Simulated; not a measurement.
# ZnAg (Pm-3m): heat capacity C_V against temperature, fitted and tested on a withheld row

System: ZnAg (Pm-3m), 1 Zn and 1 Ag in the cell. Cell as run: a = 3.117, b = 3.117, c = 3.117 Å, angles 90.0, 90.0, 90.0°, 2 atoms. From the study “ZnAg (Pm-3m): phonons and vibrational spectra”.

Method: DFT PBEsol, scalar-relativistic, plane waves, PAW; PAW set soft_1. Settings shared by all rows: cutoff 420 eV, 16×16×16 k-mesh, 4×4×4 q-mesh, Methfessel-Paxton occupations, smearing width 0.2 eV, PAW set soft 1. The program's warnings: eigensolver not converged. The phonon runs are without spin polarisation, although the cell has an odd electron count. A phonon run warned that its eigensolver left some bands unconverged in a pass. These are harmonic frequencies at zero temperature: anharmonic shifts, linewidths and thermal expansion are left out.

Harmonic thermodynamic functions per atom, from the density of states. Interpolated from a 4×4×4 q mesh.

Results; the value marked ? is withheld:

| temperature (K) | heat capacity C_V (J/mol-atom/K) |
| --- | --- |
| 0 | 0.00 |
| 50 | 11.50 |
| 100 | 19.51 |
| 200 | 23.35 |
| 300 | ? |
| 400 | 24.53 |
| 500 | 24.67 |
| 600 | 24.76 |
| 700 | 24.80 |
| 800 | 24.84 |
| 900 | 24.86 |
| 1000 | 24.88 |

**Question.** What heat capacity C_V should the row at temperature = 300 K hold? Fit a suitable law to the other rows.

**Law.** At high temperature the harmonic heat capacity approaches 3R as C_V = 3R (1 − Θ²/20T² + b/T⁴), a parabola in 1/T², with Θ the second-moment Debye temperature. Only rows above 0.85 × 3R are used. In symbols, C_V = c0 + c1 w + c2 w², w = 10⁴/T², with heat capacity C_V in J/mol-atom/K.

**Fit.** Least squares on 8 rows gives c0 = 24.9438, c1 = -6.7772 and c2 = 1.6086.

| temperature (K) | w | computed | fit | computed − fit |
| --- | --- | --- | --- | --- |
| 200 | 0.25 | 23.35 | 23.350 | 0.000 |
| 400 | 0.0625 | 24.53 | 24.527 | 0.003 |
| 500 | 0.04 | 24.67 | 24.675 | -0.005 |
| 600 | 0.027778 | 24.76 | 24.757 | 0.003 |
| 700 | 0.020408 | 24.80 | 24.806 | -0.006 |
| 800 | 0.015625 | 24.84 | 24.838 | 0.002 |
| 900 | 0.012346 | 24.86 | 24.860 | 0.000 |
| 1000 | 0.01 | 24.88 | 24.876 | 0.004 |

The intercept, 24.94, stands against 3R = 24.94 J/(mol K). From the linear term, Θ = √(−20 × 10⁴ c1 / c0) = 233 K.

**Prediction.** At temperature = 300 K, w = 0.11111, so the law predicts 24.211 J/mol-atom/K. The computed value is 24.21 J/mol-atom/K, within one unit of its last digit of the prediction. The row lies between fitted rows, so this is an interpolation. The miss is of the size of the rounding of the printed values.

The run (DFPT phonons, PBEsol, ZnAg, 2 atoms, k-mesh 16×16×16, cutoff 420 eV, q-mesh 4×4×4) took 9.3 min on 4 threads of Arm Neoverse V1, shared host.

[Hosts, paths, dates, database ids (printed as entryN), source tags and the programs' standing remarks are cut or masked in the printed files.]
